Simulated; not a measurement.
# HfO2 (Fm-3m): ε∞ across the axis, mean against strain, fitted and tested on a withheld row

System: HfO2 (Fm-3m), 2 O and 1 Hf in the cell. From the study “HfO2 (Fm-3m) under biaxial strain in the (111) plane”.

Method: DFT LDA, scalar-relativistic, plane waves, PAW; PAW set soft_1. Settings shared by all rows: cutoff 420 eV. Spin-orbit coupling is left out, which can matter for the heavy elements here. The PAW files were made for PBE; the program adapts parts of them to the functional of the run, but their partial waves stay those of PBE, an approximation that was not tested in this session. Only the zone centre was solved, so an instability at another wavevector cannot show here.

Stress is positive in compression; energies are extrapolated to zero smearing, and E0 is that at rest; the axis is the normal of the plane; the edges not held and the atoms are relaxed in each cell.

Computed values, one withheld:

```tsv
strain (%)	ε∞ across the axis, mean
-4	5.4873
-3	5.4570
-2	?
-1	5.4112
0	5.3952
1	5.3839
2	5.3775
3	5.3762
4	5.3800
```

**Question.** Fit the rows given and predict the ε∞ across the axis, mean at strain = -2 %.

**Law.** No simple law fixes how ε∞ follows the strain; it is smooth while the state stays the same, so a cubic is fitted. In symbols, ε∞ = c0 + c1 x + c2 x² + c3 x³, x in %.

**Fit.** Least squares on 8 rows gives c0 = 5.3951, c1 = -0.013614, c2 = 0.0024041 and c3 = 1.3045e-5.

```tsv
strain (%)	computed	fit	computed − fit
-4	5.4873	5.48719	0.00011
-3	5.4570	5.45723	-0.00023
-1	5.4112	5.41111	0.00009
0	5.3952	5.39510	0.00010
1	5.3839	5.38390	0.00000
2	5.3775	5.37759	-0.00009
3	5.3762	5.37625	-0.00005
4	5.3800	5.37994	0.00006
```

At zero strain ε∞ changes by -0.252 % for each percent of strain.

**Prediction.** At strain = -2 % the law predicts 5.43184. The computed value is 5.4320, 0.00016 above the prediction (under 0.1 % of it). The row lies between fitted rows, so this is an interpolation. The miss is 1.5 times the rms residual of the fit, 0.00011.

Measured cost of this study's runs, whether or not they are used above (LDA, HfO2, 3 atoms, cutoff 420 eV), all on 8 threads of Arm Neoverse N1, shared host:

| run | k-mesh | runs | wall time |
| --- | --- | --- | --- |
| cell relaxation | 6×6×6 | 1 | 2.2 s |
| cell relaxation | 8×8×8 | 10 | 1.7 to 7.7 s each |
| DFPT phonons | 8×8×8 | 9 | 11 to 28 s each |

[Logs are printed without paths, hosts, clocks, repeated set-up lines and the standing remarks that a program may print on its own settings, such as how far it seeks lower states.]

[Hosts, paths, dates, database ids (printed as entryN), source tags and the programs' standing remarks are cut or masked in the printed files.]
